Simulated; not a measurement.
# Cost against accuracy in the optics of C

How far do the settings move the optical read-outs of C?

Program: an electronic-structure code. Level of theory: DFT, PBE, plane-wave PAW, default files, scalar-relativistic, independent-particle optical response without local fields. Results are calculated unless marked as measured.

In doubt: masses and optical values from hybrid runs of this build are listed as unsure, which bears on optical spectra.

## 1. Starting point

Symmetry: Fd-3m, No. 227, cubic system. Conventional cell: a = 3.567 Å, b = 3.567 Å, c = 3.567 Å, α = 90.00°, β = 90.00°, γ = 90.00°. C has 4 C at 1.54 Å nearest.

## 2. Spectrum

With the density converged, the vertical transitions are summed over the zone.

The input, input.yaml:

```yaml
crystal:
  lattice:
    - [0.0, 1.78337, 1.78337]
    - [1.78337, 0.0, 1.78337]
    - [1.78337, 1.78337, 0.0]
  atoms:
    - { symbol: C, position: [0.75, 0.75, 0.75] }
    - { symbol: C, position: [0.5, 0.5, 0.5] }
kpoints:
  mp_grid: { grid: [11, 11, 11] }
scf:
  occupations: { method: fixed }
hamiltonian:
  xc: pbe
  pseudopotentials: { kind: paw }
output:
  optics:
    e_range: [0, 20]
    de: 0.05
    sigma: 0.15
    nscf_kmesh: { grid: [12, 12, 12] }
    bands: { spectra_wanted_up_to: 20 }
```

Command:

```console
dft run input.yaml --threads 4 --pin off --max-ram 8192MiB --backend cpu --events-out ev --progress --plain --runs-dir out
```

Numbers of over 12 decimals in the logs are rounded to 6 here.

Output:

```text
[...]
Crystal: 2 atoms, lattice volume = 11.344 Å³
Basis set: ecut = 420 eV, 229 PW (Γ)
Bands: 8, of which v1, the nominal top of the filled ones, is band 4 counted from 1 (3 counted from 0)
[...]
Space group: Fd-3m (ITA 227), of the structure as read, at distance tolerance 2.2e-5 Å
k-points: 56 of 1331
[...]
preconditioner: auto → none  [insulator: Δε(μ)=4.144 eV  Ē_g=19.632 eV  n_scr=0 (ndim 8)  ℏωp=31.2 eV  f_vac=0.000  ε∞_Penn≈3.5]
[...]
SCF 1 converged in 7 iterations: F = -501.615474 eV  dr2 = 3.05e-13
[...]
SCF converged after 7 iterations
Free energy (F): -501.615474 eV
[...]
Fermi energy:    13.316472 eV
[...]
(head of the table of spectra)
# eps_inf(xx yy zz) = 5.957505 5.957505 5.957505
# eps_inf_bands = all
# eps_inf_summed_bands(xx yy zz) = 5.928195 5.928195 5.928195
# eps_inf_completed(xx yy zz) = 5.957505 5.957505 5.957505
# k_sum = mesh_cells
# eps2_relative_error = 0.0016
# eps_inf_relative_error = 0.0041
# f_sum_n_eff(xx yy zz) = 6.918247 6.918247 6.918247 of n_electrons = 8.000000
# f_sum_n_eff_momentum_only(xx yy zz) = 7.626175 7.626175 7.626175
# n_bands = 13
# n_bands_set_by = photon_energy
# valid_up_to_ev = 27.035356
# evaluated_top_ev = 60.800000
# all_electron_strengths = true
# band_completion = completed
# lanczos_steps = 4
# wanted_up_to_ev = 20.000000
# change_inside_cells = 0.0003 (estimated)
```

Run time: 1.5 s. Hardware: 4 threads of Intel Xeon Platinum 8488C (Sapphire Rapids), shared host; peak memory 0.52 GiB; 4.8 s of CPU time.

This step gave:

```
electronic dielectric constant ε∞, mean over x, y and z (by symmetry where fewer were run) : 5.958
absorption onset, first axis (α over 10⁴ cm⁻¹, or the direct gap if that lies higher)      : 5.594 eV
main peak of Im epsilon, first axis                                                        : 11.13 eV
least direct gap on the mesh                                                               : 5.594 eV
bands summed                                                                               : 13
spectra valid up to                                                                        : 27.04 eV
program's estimate of the k-sum error in Im epsilon                                        : 0.16 %
electrons in the f-sum                                                                     : 6.918
```

The Im ε, any direction has structure finer than the step of the table below, so its rows give means over 1 eV, whole bins alone (the curve runs from 0 to 20 eV). Peaks (eV: height): 11.2: 31.2.

Im ε, any direction against photon energy; means over each step:

```tsv
photon energy (eV)	Im ε, any direction
4	0
5	0.00730
6	1.68
7	3.10
8	4.01
9	5.26
10	7.75
11	20.6
12	12.4
13	7.31
14	5.64
15	4.40
16	3.34
17	2.44
18	1.81
19	1.33
```

## 3. Base functional on a coarse mesh, 11×11×11

To tell the functional's effect from that of the sum over k, the base functional is repeated as a sum at the points of a coarse mesh.

input.yaml, the sections that differ from step 2:

```yaml
kpoints:
  mp_grid: { grid: [8, 8, 8] }
scf:
  occupations: { method: fixed }
  n_extra_bands: 12
output:
  optics:
    e_range: [0, 12]
    de: 0.05
    sigma: 0.2
    nscf_kmesh: { grid: [11, 11, 11] }
    kdotp_interpolation: "off"
    bands: scf
# crystal, hamiltonian: as in step 2
```

Output:

```text
[...]
Crystal: 2 atoms, lattice volume = 11.344 Å³
Basis set: ecut = 420 eV, 229 PW (Γ)
Bands: 16, of which v1, the nominal top of the filled ones, is band 4 counted from 1 (3 counted from 0)
[...]
k-points: 29 of 512
[...]
SCF 1 converged in 8 iterations: F = -501.614618 eV  dr2 = 7.27e-13
[...]
SCF converged after 8 iterations
Free energy (F): -501.614618 eV
[...]
Fermi energy:    13.316851 eV
[...]
(head of the table of spectra)
# eps_inf(xx yy zz) = 5.946831 5.946831 5.946831
# eps_inf_bands = summed_by_request
# eps_inf_summed_bands(xx yy zz) = 5.946831 5.946831 5.946831
# k_sum = mesh_points (output.optics.kdotp_interpolation: off)
# eps_inf_relative_error = 0.0149
# f_sum_n_eff(xx yy zz) = 7.188318 7.188318 7.188318 of n_electrons = 8.000000
# f_sum_n_eff_momentum_only(xx yy zz) = 7.803387 7.803387 7.803387
# n_bands = 16
# valid_up_to_ev = 43.018984
# evaluated_top_ev = 69.650000
# all_electron_strengths = true
```

Elapsed: 0.53 s, on 4 threads; peak memory 0.37 GiB.

Read-outs, printed or worked out from the files:

```
electronic dielectric constant ε∞, mean over x, y and z (by symmetry where fewer were run) : 5.947
bands summed                                                                               : 16
spectra valid up to                                                                        : 43.02 eV
electrons in the f-sum                                                                     : 7.188
```

The sum runs over mesh points 0.28 Å⁻¹ apart with no interpolation, so peaks are partly noise of the mesh and static values carry its error.

The runs together. Table of Im ε by photon energy; read off at these points:

```tsv
photon energy (eV)	base run	base functional on a coarse mesh, 11×11×11
5.0	0	1.8e-4
6.0	1.88	0.0584
7.0	3.11	0.968
8.0	3.99	3.88
9.0	5.22	4.14
10.0	7.55	7.45
11.0	26.0	33.8
11.2	30.0	25.5
12.0	11.8	7.40
13.0	7.19	-
14.0	5.62	-
15.0	4.29	-
16.0	3.32	-
17.0	2.43	-
18.0	1.80	-
19.0	1.31	-
20.0	1.00	-
```

ε∞ hardly moves (5.958 to 5.947) and the least direct gap stays at 5.59 eV, in 36 % of the base run's time. The lines are 0.2 eV wide here and 0.15 eV there, which moves peaks by itself. This run lacks the estimate for the higher bands; the summed bands alone gave 5.93 in the other.

## 4. Hybrid HSE06

A hybrid functional mixes in exact exchange, which opens the gap towards quasiparticle values at a higher cost.

This step: DFT, HSE06, plane-wave PAW, default files, scalar-relativistic, independent-particle optical response without local fields.

Edit input.yaml of step 3 so:

```diff
@@ -14,3 +14,3 @@
 hamiltonian:
-  xc: pbe
+  xc: hse06
   pseudopotentials: { kind: paw }
@@ -22,3 +22,2 @@
     nscf_kmesh: { grid: [11, 11, 11] }
-    kdotp_interpolation: "off"
     bands: scf
```

Output:

```text
[...]
Crystal: 2 atoms, lattice volume = 11.344 Å³
Basis set: ecut = 420 eV, 229 PW (Γ)
Bands: 16, of which v1, the nominal top of the filled ones, is band 4 counted from 1 (3 counted from 0)
[...]
k-points: 29 of 512
[...]
SCF 3 converged in 6 iterations: F = -501.762052 eV  dr2 = 6.27e-13
[...]
SCF 4 converged in 2 iterations: F = -501.762052 eV  dr2 = 9.28e-12
[...]
Free energy (F): -501.762052 eV
[...]
Fermi energy:    12.697034 eV
[...]
(head of the table of spectra)
# eps_inf(xx yy zz) = 5.142024 5.142024 5.142024
# eps_inf_bands = summed_by_request
# eps_inf_summed_bands(xx yy zz) = 5.142024 5.142024 5.142024
# k_sum = mesh_points (a hybrid's exchange is known at the k-points alone)
# f_sum_n_eff(xx yy zz) = 8.018644 8.018644 8.018644 of n_electrons = 8.000000
# f_sum_n_eff_momentum_only(xx yy zz) = 6.990190 6.990190 6.990190
# n_bands = 16
# valid_up_to_ev = 27.388589
# evaluated_top_ev = 74.400000
# all_electron_strengths = true
```

It took 2.9 min on 4 threads; peak memory 0.65 GiB.

Numbers from this step:

```
electronic dielectric constant ε∞, mean over x, y and z (by symmetry where fewer were run) : 5.142
least direct gap on the mesh                                                               : 6.977 eV
spectra valid up to                                                                        : 27.39 eV
electrons in the f-sum                                                                     : 8.019
```

The sum runs over mesh points 0.28 Å⁻¹ apart with no interpolation, so peaks are partly noise of the mesh and static values carry its error.

The Im ε has structure finer than the step of the table below, so its rows give means over 0.25 eV, whole bins alone (the curve runs from 0 to 12 eV). Peaks (eV: height): yardstick 6.500: 6.27, 7.700: 7.68, 9.300: 9.87, 11.050: 34.9; hybrid HSE06 7.900: 5.19, 9.200: 6.99, 9.800: 4.70, 10.400: 4.25, 10.950: 9.11, 11.800: 7.62.

The runs together. Table of Im ε by photon energy; means over each step:

```tsv
photon energy (eV)	yardstick	hybrid HSE06
5.00	0.00104	0
5.25	0.112	0
5.50	0.891	0
5.75	0.667	0
6.00	0.148	0
6.25	2.33	2.3e-5
6.50	5.73	0.0110
6.75	3.53	0.339
7.00	1.09	0.881
7.25	0.447	0.223
7.50	4.30	0.328
7.75	6.81	3.19
8.00	4.25	4.61
8.25	4.36	2.71
8.50	2.34	0.630
8.75	4.14	0.327
9.00	4.61	3.76
9.25	8.54	6.19
9.50	6.52	3.26
9.75	6.93	4.10
10.00	7.59	2.86
10.25	7.47	3.12
10.50	10.4	3.70
10.75	18.0	4.92
11.00	31.7	8.22
11.25	20.6	5.03
11.50	7.99	6.45
11.75	8.66	7.29
```

Against “base functional on a coarse mesh, 11×11×11”: ε∞ goes from 5.95 to 5.14 and the least direct gap goes from 5.59 to 6.98 eV, at 324 times that run's time.

## 5. Functional LDA

The cell stays as it is, so only the potential changes with the functional.

This step: DFT, LDA, plane-wave PAW, default files, scalar-relativistic, independent-particle optical response without local fields.

The input, input.yaml:

```yaml
crystal:
  lattice:
    - [0.0, 1.78337, 1.78337]
    - [1.78337, 0.0, 1.78337]
    - [1.78337, 1.78337, 0.0]
  atoms:
    - { symbol: C, position: [0.75, 0.75, 0.75] }
    - { symbol: C, position: [0.5, 0.5, 0.5] }
kpoints:
  mp_grid: { grid: [11, 11, 11] }
scf:
  occupations: { method: fixed }
hamiltonian:
  xc: lda
  pseudopotentials: { kind: paw }
output:
  optics:
    e_range: [0, 20]
    de: 0.05
    sigma: 0.15
    nscf_kmesh: { grid: [12, 12, 12] }
    bands: { spectra_wanted_up_to: 20 }
```

Output:

```text
[...]
Crystal: 2 atoms, lattice volume = 11.344 Å³
Basis set: ecut = 420 eV, 229 PW (Γ)
Bands: 8, of which v1, the nominal top of the filled ones, is band 4 counted from 1 (3 counted from 0)
[...]
k-points: 56 of 1331
[...]
SCF 1 converged in 6 iterations: F = -485.971363 eV  dr2 = 5.50e-12
[...]
SCF converged after 6 iterations
Free energy (F): -485.971363 eV
[...]
Fermi energy:    13.062110 eV
[...]
(head of the table of spectra)
# eps_inf(xx yy zz) = 5.987984 5.987984 5.987984
# eps_inf_bands = all
# eps_inf_summed_bands(xx yy zz) = 5.958061 5.958061 5.958061
# eps_inf_completed(xx yy zz) = 5.987984 5.987984 5.987984
# k_sum = mesh_cells
# eps2_relative_error = 0.0015
# eps_inf_relative_error = 0.0042
# f_sum_n_eff(xx yy zz) = 6.905997 6.905997 6.905997 of n_electrons = 8.000000
# f_sum_n_eff_momentum_only(xx yy zz) = 7.616192 7.616192 7.616192
# n_bands = 13
# n_bands_set_by = photon_energy
# valid_up_to_ev = 26.799735
# evaluated_top_ev = 60.600000
# all_electron_strengths = true
# band_completion = completed
# lanczos_steps = 4
# wanted_up_to_ev = 20.000000
# change_inside_cells = 0.0003 (estimated)
```

It took 1.6 s on 4 threads; peak memory 0.54 GiB.

Numbers from this step:

```
electronic dielectric constant ε∞, mean over x, y and z (by symmetry where fewer were run) : 5.988
absorption onset, first axis (α over 10⁴ cm⁻¹, or the direct gap if that lies higher)      : 5.539 eV
main peak of Im epsilon, first axis                                                        : 11.06 eV
least direct gap on the mesh                                                               : 5.539 eV
bands summed                                                                               : 13
spectra valid up to                                                                        : 26.80 eV
program's estimate of the k-sum error in Im epsilon                                        : 0.15 %
electrons in the f-sum                                                                     : 6.906
```

The Im ε has structure finer than the step of the table below, so its rows give means over 1 eV, whole bins alone (the curve runs from 0 to 20 eV). Peaks (eV: height): base run 11.2: 31.2; functional LDA 11.1: 31.5.

The runs together. Table of Im ε by photon energy; means over each step:

```tsv
photon energy (eV)	base run	functional LDA
4	0	0
5	0.00730	0.0185
6	1.68	1.83
7	3.10	3.16
8	4.01	4.05
9	5.26	5.31
10	7.75	7.93
11	20.6	21.0
12	12.4	11.8
13	7.31	7.22
14	5.64	5.57
15	4.40	4.36
16	3.34	3.34
17	2.44	2.44
18	1.81	1.79
19	1.33	1.31
```

ε∞ goes from 5.96 to 5.99, the least direct gap goes from 5.59 to 5.54 eV, the onset goes from 5.59 to 5.54 eV and the main peak stays at 11.1 eV, at about the same cost.

## 6. Functional r2SCAN

The geometry of step 2 again, with the functional and the cutoff changed.

One rung up from the GGA: a meta-GGA.

This step: DFT, r2SCAN, plane-wave PAW, default files, scalar-relativistic, independent-particle optical response without local fields.

Edit input.yaml of step 5 so:

```diff
@@ -13,3 +13,3 @@
 hamiltonian:
-  xc: lda
+  xc: r2scan
   pseudopotentials: { kind: paw }
```

Total energies of two functionals don't compare. The cutoff isn't typed and follows the default for these files.

Output:

```text
[...]
Crystal: 2 atoms, lattice volume = 11.344 Å³
Basis set: ecut = 500 eV, 283 PW (Γ), exchange–correlation on 80×80×80 points (64 copies of the dense FFT grid, shifted against one another)
Bands: 8, of which v1, the nominal top of the filled ones, is band 4 counted from 1 (3 counted from 0)
[...]
k-points: 56 of 1331
[...]
SCF 1 converged in 7 iterations: F = -503.111044 eV  dr2 = 8.07e-12
[...]
SCF converged after 7 iterations
Free energy (F): -503.111044 eV
[...]
Fermi energy:    13.288436 eV
[...]
(head of the table of spectra)
# eps_inf(xx yy zz) = 5.718222 5.718222 5.718222
# eps_inf_bands = all
# eps_inf_summed_bands(xx yy zz) = 5.690607 5.690607 5.690607
# eps_inf_completed(xx yy zz) = 5.718222 5.718222 5.718222
# k_sum = mesh_cells
# eps2_relative_error = 0.0016
# eps_inf_relative_error = 0.0043
# f_sum_n_eff(xx yy zz) = 7.248810 7.248810 7.248810 of n_electrons = 8.000000
# f_sum_n_eff_momentum_only(xx yy zz) = 7.300527 7.300527 7.300527
# n_bands = 13
# n_bands_set_by = photon_energy
# valid_up_to_ev = 28.356500
# evaluated_top_ev = 63.550000
# all_electron_strengths = true
# band_completion = completed
# lanczos_steps = 4
# wanted_up_to_ev = 20.000000
# change_inside_cells = 0.0002 (estimated)
```

Elapsed: 1.9 s, on 4 threads; peak memory 0.57 GiB.

This step gave:

```
electronic dielectric constant ε∞, mean over x, y and z (by symmetry where fewer were run) : 5.718
absorption onset, first axis (α over 10⁴ cm⁻¹, or the direct gap if that lies higher)      : 5.880 eV
main peak of Im epsilon, first axis                                                        : 11.73 eV
least direct gap on the mesh                                                               : 5.880 eV
spectra valid up to                                                                        : 28.36 eV
program's estimate of the k-sum error in Im epsilon                                        : 0.16 %
electrons in the f-sum                                                                     : 7.249
```

The runs together. Im ε against photon energy; read off at these points:

```tsv
photon energy (eV)	base run	functional r2SCAN
5.00	0	0
5.50	0.129	6.9e-5
6.00	1.88	0.910
6.50	2.62	2.09
7.00	3.11	2.63
7.50	3.54	3.05
8.00	3.99	3.44
8.50	4.53	3.87
9.00	5.22	4.38
9.50	6.15	5.04
10.00	7.55	5.89
10.50	10.2	7.15
11.00	26.0	9.41
11.15	31.2	10.6
11.50	18.1	19.1
11.75	14.3	30.1
12.00	11.8	20.7
12.50	8.92	12.2
13.00	7.19	9.08
13.50	6.20	7.29
14.00	5.62	6.23
14.50	5.17	5.55
15.00	4.29	5.15
15.50	3.90	4.44
16.00	3.32	3.96
16.50	2.83	3.46
17.00	2.43	2.95
17.50	2.10	2.56
18.00	1.80	2.22
18.50	1.54	1.93
19.00	1.31	1.67
19.50	1.15	1.45
20.00	1.00	1.24
```

ε∞ goes from 5.96 to 5.72, the least direct gap goes from 5.59 to 5.88 eV, the onset goes from 5.59 to 5.88 eV and the main peak goes from 11.1 to 11.7 eV, at 1.3 times the base run's time.

## 7. Static response with local fields, r2SCAN

Perturbation theory gives the static response with local fields and the functional's kernel, and it needs no empty bands.

This step: DFT, r2SCAN, plane-wave PAW, default files, scalar-relativistic, static field response by perturbation theory with local fields.

input.yaml, the sections that differ from step 6:

```yaml
dielectric: {}
# crystal, kpoints, scf, hamiltonian: as in step 6
# output: removed
```

Output:

```text
[...]
Crystal: 2 atoms, lattice volume = 11.344 Å³
Basis set: ecut = 500 eV, 283 PW (Γ), exchange–correlation on 80×80×80 points (64 copies of the dense FFT grid, shifted against one another)
Bands: 8, of which v1, the nominal top of the filled ones, is band 4 counted from 1 (3 counted from 0)
[...]
k-points: 126 of 1331 (irreducible under 8 space group operations, time reversal used)
[...]
SCF 1 converged in 7 iterations: F = -503.111044 eV  dr2 = 6.63e-12
[...]
DFPT response loops at Γ: preconditioner auto → none (the input reference at scf.mixing.eps_inf says where Resta's filter doesn't serve); β = 0.50; Broyden in place of MSR1
[...]
Bands: 5, of which v1, the nominal top of the filled ones, is band 4 counted from 1 (3 counted from 0)
k-points: 182 of 1728 (irreducible under 12 space group operations)
[...]
SCF 1 converged in 2 iterations: F = -503.110234 eV  dr2 = 7.64e-8
[...]
SCF converged after 7 iterations
Free energy (F): -503.111044 eV
[...]
Fermi energy:    13.288436 eV
[...]
ε∞ (high-frequency dielectric tensor):
[...]
solved inside a basis spanned on kpoints, on 12×12×12 k-points, its susceptibility summed on 16×16×16: ε∞ is read to err by 1.5e-2, Z* by 4.1e-3 e (field_mesh: kpoints solves on kpoints)
```

The job ended after 6.4 s (4 threads; peak memory 0.59 GiB).

Numbers from this step:

- electronic dielectric constant ε∞, mean over x, y and z (by symmetry where fewer were run): 5.789

ε∞ with local fields:

```
5.79 0.00 0.00
0.00 5.79 0.00
0.00 0.00 5.79
```

Diagonal elements. Born, by row:

```tsv
atom	Z*xx (e)	Z*yy (e)	Z*zz (e)
C1	0	0	0
C2	0	0	0
```

The ε∞ with local fields is isotropic, 5.79.

## 8. The ladder

Missteps, static runs and runs along another axis are left out of this table.

Times are for 4 threads of Intel Xeon Platinum 8488C (Sapphire Rapids), shared host. Results by setting:

```tsv
no.	run	electronic dielectric constant ε∞, mean over x, y and z (by symmetry where fewer were run)	least direct gap on the mesh (eV)	time	memory (GiB)
1	spectrum	5.958	5.594	1.5 s	0.52
2	base functional on a coarse mesh, 11×11×11 (k not converged)	5.947	5.594	0.53 s	0.37
3	hybrid HSE06 (k not converged)	5.142	6.977	2.9 min	0.65
4	functional LDA	5.988	5.539	1.6 s	0.54
5	functional r2SCAN	5.718	5.880	1.9 s	0.57
```

## 9. Summary of results

- electronic dielectric constant ε∞, mean over x, y and z (by symmetry where fewer were run) (independent particles): 5.96
- absorption onset, first axis (α over 10⁴ cm⁻¹, or the direct gap if that lies higher): 5.59 eV
- main peak of Im epsilon, first axis: 11.1 eV
- electronic dielectric constant ε∞, mean over x, y and z (by symmetry where fewer were run) (static response with local fields, r2SCAN): 5.79

ε∞ moves most in “hybrid HSE06, against base functional on a coarse mesh, 11×11×11” (-14 %) and “functional r2SCAN” (-4 %). It changes by under 1 % in “functional LDA”. Lines 0.15 eV wide carry a tail of absorption under the direct gap, past the threshold already at 5.49 eV. Across the runs of step 8 the electronic dielectric constant ε∞, mean over x, y and z (by symmetry where fewer were run) runs from 5.14 (hybrid HSE06 (k not converged)) to 5.99 (functional LDA), while the wall time spans a factor of 324. In the base spectrum excitons and phonon-assisted transitions are missing, and so are local fields; PBE gaps are as a rule too small, which pulls the onset down and ε∞ up. In the base run ε includes the program's bounded estimate of what the bands above those summed add.

[Logs are printed without paths, hosts, clocks, repeated set-up lines and the standing remarks that a program may print on its own settings, such as how far it seeks lower states.]

[Hosts, paths, dates, database ids (printed as entryN), source tags and the programs' standing remarks are cut or masked in the printed files.]
